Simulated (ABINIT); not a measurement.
# Quasiparticle gap of Mg2Ge (Fm-3m) in ABINIT, part 2 of 3

How does a plane-wave GW calculation on Mg2Ge (Fm-3m) run from the first input to the gap?

ABINIT 10.8.3; PBE and many-body steps on it, plane waves. Known limits of the many-body steps: not at the basis limit; mesh may overstate the screening; no spin-orbit coupling; coarse k mesh.

So far. Step 2 (Ground state): The gap is indirect, with the least direct gap 0.91 eV higher.

The database entry behind the starting cell differs from later determinations by our own check (0.1 to 0.3 % short, probably kX units), so it need not match the best structure at ambient conditions.

### Step 3. Bands along the symmetry lines

Level of this step: DFT, PBE, plane waves, norm-conserving pseudopotentials (ABINIT).

Levels along a band path, at the cheap level, show where the edges lie and whether the meshes to come will hold them.

run.abi

```
acell 3*1.0 Angstrom
rprim 
  -0.000000000000 3.189000000000 3.189000000000
  3.189000000000 -0.000000000000 3.189000000000
  3.189000000000 3.189000000000 -0.000000000000
ntypat 2
znucl 12 32
natom 3
typat 1 1 2
xred 
  0.250000000000 0.250000000000 0.250000000000
  0.750000000000 0.750000000000 0.750000000000
  0.000000000000 0.000000000000 0.000000000000
pp_dirpath "pseudos"
pseudos "Mg.upf, Ge.upf"
ecut 56
iscf -2
irdden 1
kptopt 0
nkpt 50
kpt 
  0.00000000 0.00000000 0.00000000
  0.06250000 0.00000000 0.06250000
  0.12500000 0.00000000 0.12500000
  0.18750000 0.00000000 0.18750000
  0.25000000 0.00000000 0.25000000
  0.31250000 0.00000000 0.31250000
  0.37500000 0.00000000 0.37500000
  0.43750000 0.00000000 0.43750000
  0.50000000 0.00000000 0.50000000
  0.51562500 0.03125000 0.51562500
  0.53125000 0.06250000 0.53125000
  0.54687500 0.09375000 0.54687500
  0.56250000 0.12500000 0.56250000
  0.57812500 0.15625000 0.57812500
  0.59375000 0.18750000 0.59375000
  0.60937500 0.21875000 0.60937500
  0.62500000 0.25000000 0.62500000
  0.37500000 0.37500000 0.75000000
  0.32812500 0.32812500 0.65625000
  0.28125000 0.28125000 0.56250000
  0.23437500 0.23437500 0.46875000
  0.18750000 0.18750000 0.37500000
  0.14062500 0.14062500 0.28125000
  0.09375000 0.09375000 0.18750000
  0.04687500 0.04687500 0.09375000
  0.00000000 0.00000000 0.00000000
  0.06250000 0.06250000 0.06250000
  0.12500000 0.12500000 0.12500000
  0.18750000 0.18750000 0.18750000
  0.25000000 0.25000000 0.25000000
  0.31250000 0.31250000 0.31250000
  0.37500000 0.37500000 0.37500000
  0.43750000 0.43750000 0.43750000
  0.50000000 0.50000000 0.50000000
  0.50000000 0.46875000 0.53125000
  0.50000000 0.43750000 0.56250000
  0.50000000 0.40625000 0.59375000
  0.50000000 0.37500000 0.62500000
  0.50000000 0.34375000 0.65625000
  0.50000000 0.31250000 0.68750000
  0.50000000 0.28125000 0.71875000
  0.50000000 0.25000000 0.75000000
  0.50000000 0.21875000 0.71875000
  0.50000000 0.18750000 0.68750000
  0.50000000 0.15625000 0.65625000
  0.50000000 0.12500000 0.62500000
  0.50000000 0.09375000 0.59375000
  0.50000000 0.06250000 0.56250000
  0.50000000 0.03125000 0.53125000
  0.50000000 0.00000000 0.50000000
istwfk *1
nband 28
nbdbuf 2
tolwfr 1e-08
nstep 40
prtwf 0
prtvol 0
indata_prefix "in"
outdata_prefix "out"
tmpdata_prefix "tmp"
```

Started as:

```bash
OMP_NUM_THREADS=1 mpirun -n 4 abinit run.abi > log
```

Numbers of over 12 decimals in the logs are rounded to 6 here.

Output:

```text
.Version 10.8.3 of ABINIT. v10.8.2 released Aug 2026.

 Symmetries : space group Fm -3 m (#225); Bravais cF (face-center cubic)
[... echo of the input left out ...]
== DATASET  1 ==================================================================
-   mpi_nproc: 4, omp_nthreads: 1 (-1 if OMP is not activated)

--- !DatasetInfo
iteration_state: {dtset: 1, }
dimensions: {natom: 3, nkpt: 50, mband: 28, nsppol: 1, nspinor: 1, nspden: 1, mpw: 8801, }
cutoff_energies: {ecut:  56.0, pawecutdg:  -1.0, }
electrons: {nelect:   4.20000000E+01, charge:   0.00000000E+00, occopt:   1.00000000E+00, tsmear:   1.00000000E-02, }

 Real(R)+Recip(G) space primitive vectors, cartesian coordinates (Bohr,Bohr^-1):
 R(1)=  0.0000000  6.0263366  6.0263366  G(1)= -0.0829691  0.0829691  0.0829691
 R(2)=  6.0263366  0.0000000  6.0263366  G(2)=  0.0829691 -0.0829691  0.0829691
 R(3)=  6.0263366  6.0263366  0.0000000  G(3)=  0.0829691  0.0829691 -0.0829691
 Unit cell volume ucvol=  4.3771372E+02 bohr^3
 Angles (23,13,12)=  6.00000000E+01  6.00000000E+01  6.00000000E+01 degrees

 getcut: wavevector=  0.0000  0.0000  0.0000  ngfft=  60  60  60
         ecut(hartree)=     56.000   => boxcut(ratio)=   2.08989

--- Pseudopotential description ------------------------------------------------
- Mg Generated using ONCVPSP code by D. R. Hamann
- 12.00000  10.00000  171031                  znucl, zion, pspdat
12 -101130 1 -1 1510                          pspcod,pspxc,lmax,lloc,mmax
     nproj     2     2     0
  pspatm : epsatm=    9.22893308
         --- l  ekb(1:nproj) -->
             0    2.250005   -0.808630
             1   -6.469357   -2.503313
 pspatm: atomic psp has been read  and splines computed

- Ge Generated using ONCVPSP code by D. R. Hamann
- 32.00000  22.00000  171031                  znucl, zion, pspdat
12 -101130 2 -1 1560                          pspcod,pspxc,lmax,lloc,mmax
     nproj     2     2     2
  pspatm : epsatm=   22.66992952
         --- l  ekb(1:nproj) -->
             0    4.432229   -1.788817
[...]
pspatm: atomic psp has been read  and splines computed

--------------------------------------------------------------------------------

================================================================================
 prteigrs : about to open file out_EIG
 Non-SCF case, kpt    1 (  0.00000  0.00000  0.00000), residuals and eigenvalues=
  2.35E-09  4.38E-09  7.36E-09  5.46E-09  3.53E-09  2.22E-09  1.02E-09  3.43E-09
  4.06E-09  1.01E-09  1.17E-09  2.77E-09  4.21E-09  7.10E-09  6.06E-09  4.20E-09
  9.28E-09  6.59E-09  3.33E-09  4.63E-09  4.20E-09  4.90E-09  5.13E-09  2.75E-09
  6.72E-09  4.66E-09  7.78E-09  2.30E-08
 -5.8005E+00 -3.8574E+00 -3.8574E+00 -3.8574E+00 -2.6161E+00 -2.6160E+00
 -1.3952E+00 -1.3952E+00 -1.3952E+00 -1.3947E+00 -1.3947E+00 -1.3947E+00
 -6.8688E-01 -6.8688E-01 -6.8688E-01 -6.8622E-01 -6.8622E-01 -1.7647E-01
[...]
3.31E-09  9.70E-09  3.28E-06  3.31E-05
[...]
Non-SCF case, kpt    3 (  0.12500  0.00000  0.12500), residuals and eigenvalues=
[...]
Non-SCF case, kpt   49 (  0.50000  0.03125  0.53125), residuals and eigenvalues=
[...]
Non-SCF case, kpt   50 (  0.50000  0.00000  0.50000), residuals and eigenvalues=
[...]
-6.8694E-01 -6.8680E-01 -6.8680E-01 -6.8624E-01 -6.8617E-01 -1.1373E-01
  1.5313E-02  1.0813E-01  1.0813E-01  1.8738E-01  2.0239E-01  4.7361E-01
[...]
--- !ResultsGS
iteration_state: {dtset: 1, }
comment   : Summary of ground state results
lattice_vectors:
- [ -0.0000000,   6.0263366,   6.0263366, ]
- [  6.0263366,  -0.0000000,   6.0263366, ]
- [  6.0263366,   6.0263366,  -0.0000000, ]
lattice_lengths: [   8.52253,    8.52253,    8.52253, ]
lattice_angles: [ 60.000,  60.000,  60.000, ] # degrees, (23, 13, 12)
lattice_volume:   4.3771372E+02
convergence: {deltae:  0.000E+00, res2:  0.000E+00, residm:  9.992E-09, diffor:  0.000E+00, }
etotal    :  -3.98466811E+02
entropy   :   0.00000000E+00
fermie    :   1.82424901E-01
cartesian_stress_tensor: null
pressure_GPa: null
xred      :
- [  2.5000E-01,   2.5000E-01,   2.5000E-01, Mg]
- [  7.5000E-01,   7.5000E-01,   7.5000E-01, Mg]
- [  0.0000E+00,   0.0000E+00,   0.0000E+00, Ge]
cartesian_forces: null
force_length_stats: {min: null, max: null, mean: null, }

 Integrated electronic density in atomic spheres:
 ------------------------------------------------
 Atom  Sphere_radius  Integrated_density
[...]
================================================================================

 ----iterations are completed or convergence reached----

 Mean square residual over all n,k,spin=   45.605E-10; max=  99.918E-10
 reduced coordinates (array xred) for    3 atoms
[...]
0.750000000000      0.750000000000      0.750000000000
       0.000000000000      0.000000000000      0.000000000000

 cartesian coordinates (angstrom) at end:
[...]
length scales=  1.889726125908  1.889726125908  1.889726125908 bohr
              =  1.000000000000  1.000000000000  1.000000000000 angstroms
 prteigrs : about to open file out_EIG
 Eigenvalues (hartree) for nkpt=  50  k points:
 kpt#   1, nband= 28, wtk=  1.00000, kpt=  0.0000  0.0000  0.0000 (reduced coord)
[...]
kpt#   2, nband= 28, wtk=  1.00000, kpt=  0.0625  0.0000  0.0625 (reduced coord)
[...]
kpt#   3, nband= 28, wtk=  1.00000, kpt=  0.1250  0.0000  0.1250 (reduced coord)
[...]
kpt#  49, nband= 28, wtk=  1.00000, kpt=  0.5000  0.0313  0.5313 (reduced coord)
[...]
0.47397    0.49193    0.51232    0.52725
 kpt#  50, nband= 28, wtk=  1.00000, kpt=  0.5000  0.0000  0.5000 (reduced coord)
[...]
-1.39524   -1.39462   -1.39462   -1.39457   -0.68694   -0.68680   -0.68680   -0.68624
  -0.68617   -0.11373    0.01531    0.10813    0.10813    0.18738    0.20239    0.47361
   0.47361    0.51031    0.51442    0.52701

== END DATASET(S) ==============================================================
================================================================================

 -outvars: echo values of variables after computation  --------
            nband          28
             nkpt          50
          spgroup         225
 [... the other variables as echoed above ...]

 Calculation completed.
```

Elapsed: 27 s, on 4 MPI ranks of AMD EPYC 9R45, shared host; peak memory 0.55 GiB.

Numbers from this step:

```yaml
gap: 0.1350 eV
k_of_the_valence_top: 0, 0, 0
k_of_the_conduction_bottom: 0.5, 0, 0.5
least_direct_gap: 1.045 eV
```

The gap is 0.135 eV, as in the run before at this level.

The electronic bands at the labelled points (eV, zero at the top of the highest filled band):

| point | band 18 | band 19 | band 20 | band 21 | band 22 | band 23 | band 24 | band 25 |
| --- | --- | --- | --- | --- | --- | --- | --- | --- |
| Γ | -9.77 | 0.00 | 0.00 | 0.00 | 1.05 | 2.81 | 2.81 | 2.81 |
| halfway | -9.10 | -2.73 | -1.30 | -1.30 | 1.37 | 1.74 | 5.12 | 5.12 |
| X | -8.06 | -4.55 | -2.02 | -2.02 | 0.14 | 0.54 | 7.92 | 7.92 |
| halfway | -8.05 | -4.44 | -2.67 | -1.94 | 0.38 | 1.35 | 7.19 | 7.23 |
| U | -8.08 | -4.11 | -3.52 | -1.69 | 0.70 | 3.13 | 6.06 | 6.10 |
| jump to K | -8.08 | -4.11 | -3.52 | -1.69 | 0.70 | 3.13 | 6.06 | 6.10 |
| halfway | -9.04 | -3.17 | -2.01 | -0.40 | 2.28 | 3.61 | 3.67 | 3.70 |
| Γ | -9.77 | 0.00 | 0.00 | 0.00 | 1.05 | 2.81 | 2.81 | 2.81 |
| halfway | -9.27 | -3.01 | -0.45 | -0.45 | 1.40 | 3.25 | 3.25 | 4.78 |
| L | -8.52 | -4.87 | -0.74 | -0.74 | 1.01 | 2.75 | 2.75 | 4.84 |
| halfway | -8.30 | -4.48 | -2.61 | -1.52 | 2.26 | 2.37 | 4.73 | 5.33 |
| W | -8.03 | -3.69 | -3.69 | -2.72 | 2.78 | 3.73 | 3.78 | 3.78 |
| halfway | -8.04 | -4.33 | -2.73 | -2.43 | 1.13 | 1.64 | 5.87 | 6.34 |
| X | -8.06 | -4.55 | -2.02 | -2.02 | 0.14 | 0.54 | 7.92 | 7.92 |

The electronic bands as a text plot (rows in eV, shown from -8.0 to 4.1 only):

```
    3.9 |                     +++++++      +         +   +++
    3.4 |  ++             +      ++      ++++       +    + +
    2.8 |++              +         ++++++++  +++++++   ++++ +
    2.3 |  +++                  +++                 +++++  +
    1.8 |    +++        +     ++   ++    ++         ++      ++
    1.3 | +   ++       +    ++       +  +  +++++  ++         ++
    0.8 |+      +++++ +  +++          ++        ++            +++
    0.3 |         +++++++                                      ++
   -0.2 |**                     ************
   -0.7 | ****                **   ***  *   ********
   -1.2 |  ** **           ***   **      **       ****
   -1.7 |       ***    ****        **               * **
   -2.2 |    *     ****         *          *         *  *    ****
   -2.7 |     **       **     ** **                   *  ******
   -3.2 |       **       *  **  *           *          **   *
   -3.7 |                 ******             **          ***
   -4.2 |         ***  ****                    *       **   ***
   -4.7 |            **                         *******        **
   -5.2 |
   -5.7 |
   -6.2 |
   -6.7 |
   -7.2 |
   -7.7 |
         Γ           X  U|K            Γ         L        W     X
```

### Step 4. Empty states on the mesh, 4×4×4 mesh, 120 bands

The sums over transitions need many empty states on a uniform mesh; this step solves for them.

run.abi

```
acell 3*1.0 Angstrom
rprim 
  -0.000000000000 3.189000000000 3.189000000000
  3.189000000000 -0.000000000000 3.189000000000
  3.189000000000 3.189000000000 -0.000000000000
ntypat 2
znucl 12 32
natom 3
typat 1 1 2
xred 
  0.250000000000 0.250000000000 0.250000000000
  0.750000000000 0.750000000000 0.750000000000
  0.000000000000 0.000000000000 0.000000000000
pp_dirpath "pseudos"
pseudos "Mg.upf, Ge.upf"
ecut 56
ngkpt 4 4 4
nshiftk 1
shiftk 0 0 0
kptopt 1
chksymbreak 0
iscf -2
irdden 1
istwfk *1
nband 120
nbdbuf 10
tolwfr 1e-09
nstep 60
prtvol 0
indata_prefix "in"
outdata_prefix "out"
tmpdata_prefix "tmp"
```

Output:

```text
.Version 10.8.3 of ABINIT. v10.8.2 released Aug 2026.

 Symmetries : space group Fm -3 m (#225); Bravais cF (face-center cubic)
[... echo of the input left out ...]
== DATASET  1 ==================================================================
-   mpi_nproc: 4, omp_nthreads: 1 (-1 if OMP is not activated)

--- !DatasetInfo
iteration_state: {dtset: 1, }
dimensions: {natom: 3, nkpt: 8, mband: 120, nsppol: 1, nspinor: 1, nspden: 1, mpw: 8801, }
cutoff_energies: {ecut:  56.0, pawecutdg:  -1.0, }
electrons: {nelect:   4.20000000E+01, charge:   0.00000000E+00, occopt:   1.00000000E+00, tsmear:   1.00000000E-02, }

 Real(R)+Recip(G) space primitive vectors, cartesian coordinates (Bohr,Bohr^-1):
 R(1)=  0.0000000  6.0263366  6.0263366  G(1)= -0.0829691  0.0829691  0.0829691
 R(2)=  6.0263366  0.0000000  6.0263366  G(2)=  0.0829691 -0.0829691  0.0829691
 R(3)=  6.0263366  6.0263366  0.0000000  G(3)=  0.0829691  0.0829691 -0.0829691
 Unit cell volume ucvol=  4.3771372E+02 bohr^3
 Angles (23,13,12)=  6.00000000E+01  6.00000000E+01  6.00000000E+01 degrees

 getcut: wavevector=  0.0000  0.0000  0.0000  ngfft=  60  60  60
         ecut(hartree)=     56.000   => boxcut(ratio)=   2.08989

--- Pseudopotential description ------------------------------------------------
- Mg Generated using ONCVPSP code by D. R. Hamann
- 12.00000  10.00000  171031                  znucl, zion, pspdat
12 -101130 1 -1 1510                          pspcod,pspxc,lmax,lloc,mmax
     nproj     2     2     0
  pspatm : epsatm=    9.22893308
         --- l  ekb(1:nproj) -->
             0    2.250005   -0.808630
             1   -6.469357   -2.503313
 pspatm: atomic psp has been read  and splines computed

- Ge Generated using ONCVPSP code by D. R. Hamann
- 32.00000  22.00000  171031                  znucl, zion, pspdat
12 -101130 2 -1 1560                          pspcod,pspxc,lmax,lloc,mmax
     nproj     2     2     2
  pspatm : epsatm=   22.66992952
         --- l  ekb(1:nproj) -->
             0    4.432229   -1.788817
[...]
pspatm: atomic psp has been read  and splines computed

--------------------------------------------------------------------------------

================================================================================
 prteigrs : about to open file out_EIG
 Non-SCF case, kpt    1 (  0.00000  0.00000  0.00000), residuals and eigenvalues=
  1.98E-10  1.53E-10  1.14E-10  1.64E-10  3.84E-10  7.43E-10  1.56E-10  1.88E-10
  1.90E-10  1.71E-10  1.36E-10  1.50E-10  1.25E-10  1.22E-10  1.41E-10  8.66E-11
  1.52E-10  5.62E-10  1.09E-10  4.23E-10  8.55E-10  6.97E-10  7.00E-10  1.84E-10
[...]
-5.8005E+00 -3.8574E+00 -3.8574E+00 -3.8574E+00 -2.6161E+00 -2.6160E+00
 -1.3952E+00 -1.3952E+00 -1.3952E+00 -1.3947E+00 -1.3947E+00 -1.3947E+00
 -6.8688E-01 -6.8688E-01 -6.8688E-01 -6.8622E-01 -6.8622E-01 -1.7647E-01
[...]
2.4824E+00  2.5010E+00  2.5010E+00  2.5010E+00  2.5426E+00  2.5437E+00
  2.5437E+00  2.5437E+00  2.5523E+00  2.5523E+00  2.5523E+00  2.6077E+00
 prteigrs : prtvol=0 or 1, do not print more k-points.

--- !ResultsGS
iteration_state: {dtset: 1, }
comment   : Summary of ground state results
lattice_vectors:
- [ -0.0000000,   6.0263366,   6.0263366, ]
- [  6.0263366,  -0.0000000,   6.0263366, ]
- [  6.0263366,   6.0263366,  -0.0000000, ]
lattice_lengths: [   8.52253,    8.52253,    8.52253, ]
lattice_angles: [ 60.000,  60.000,  60.000, ] # degrees, (23, 13, 12)
lattice_volume:   4.3771372E+02
convergence: {deltae:  0.000E+00, res2:  0.000E+00, residm:  9.976E-10, diffor:  0.000E+00, }
etotal    :  -3.98466811E+02
entropy   :   0.00000000E+00
fermie    :   1.82424901E-01
cartesian_stress_tensor: null
pressure_GPa: null
xred      :
- [  2.5000E-01,   2.5000E-01,   2.5000E-01, Mg]
- [  7.5000E-01,   7.5000E-01,   7.5000E-01, Mg]
- [  0.0000E+00,   0.0000E+00,   0.0000E+00, Ge]
cartesian_forces: null
force_length_stats: {min: null, max: null, mean: null, }

 Integrated electronic density in atomic spheres:
 ------------------------------------------------
 Atom  Sphere_radius  Integrated_density
[...]
================================================================================

 ----iterations are completed or convergence reached----

 Mean square residual over all n,k,spin=   40.919E-11; max=  99.755E-11
 reduced coordinates (array xred) for    3 atoms
[...]
0.750000000000      0.750000000000      0.750000000000
       0.000000000000      0.000000000000      0.000000000000

 cartesian coordinates (angstrom) at end:
    1      1.594500     1.594500     1.594500
    2      4.783500     4.783500     4.783500
    3      0.000000     0.000000     0.000000
 length scales=  1.889726125908  1.889726125908  1.889726125908 bohr
              =  1.000000000000  1.000000000000  1.000000000000 angstroms
 prteigrs : about to open file out_EIG
 Eigenvalues (hartree) for nkpt=   8  k points:
 kpt#   1, nband=120, wtk=  0.01563, kpt=  0.0000  0.0000  0.0000 (reduced coord)
[...]
2.43599    2.43599    2.48237    2.48237    2.48237    2.50103    2.50103    2.50103
   2.54261    2.54369    2.54369    2.54369    2.55226    2.55226    2.55226    2.60773
 prteigrs : prtvol=0 or 1, do not print more k-points.

== END DATASET(S) ==============================================================
================================================================================

 -outvars: echo values of variables after computation  --------
            nband         120
             nkpt           8
          spgroup         225
 [... the other variables as echoed above ...]

 Calculation completed.
```

It took 34 s on 4 MPI ranks; peak memory 0.53 GiB.

This step gave:

```
gap                                                           : 0.1350 eV
k of the valence top                                          : 0, 0, 0
k of the conduction bottom                                    : 0.5, 0.5, 0
least direct gap                                              : 1.045 eV
k points computed                                             : 8
lowest point of the top converged band, above the valence top : 61.8602 eV
```

On this mesh the gap is 0.135 eV.

(Continued in part 3 of 3.)

[Paths, hosts, dates, memory and timing lines, banners, echoed tables and standing remarks are left out of the program output.]

[Logs are printed without paths, hosts, clocks, repeated set-up lines and the standing remarks that a program may print on its own settings, such as how far it seeks lower states.]

[Runs of the session that timed out or met a known fault of the program may be left out.]

[Hosts, paths, dates, database ids (printed as entryN), source tags and the programs' standing remarks are cut or masked in the printed files.]

[G0W0 gaps are taken among the corrected bands and points alone; a level outside them can change the order at an edge.]

[Where the unnamed code stands beside ABINIT at settings called matched, ABINIT's density can come from a denser mesh and the files from another edition; pairs whose starting gaps differed by over 0.03 eV were left out, so agreement reads better than it is.]
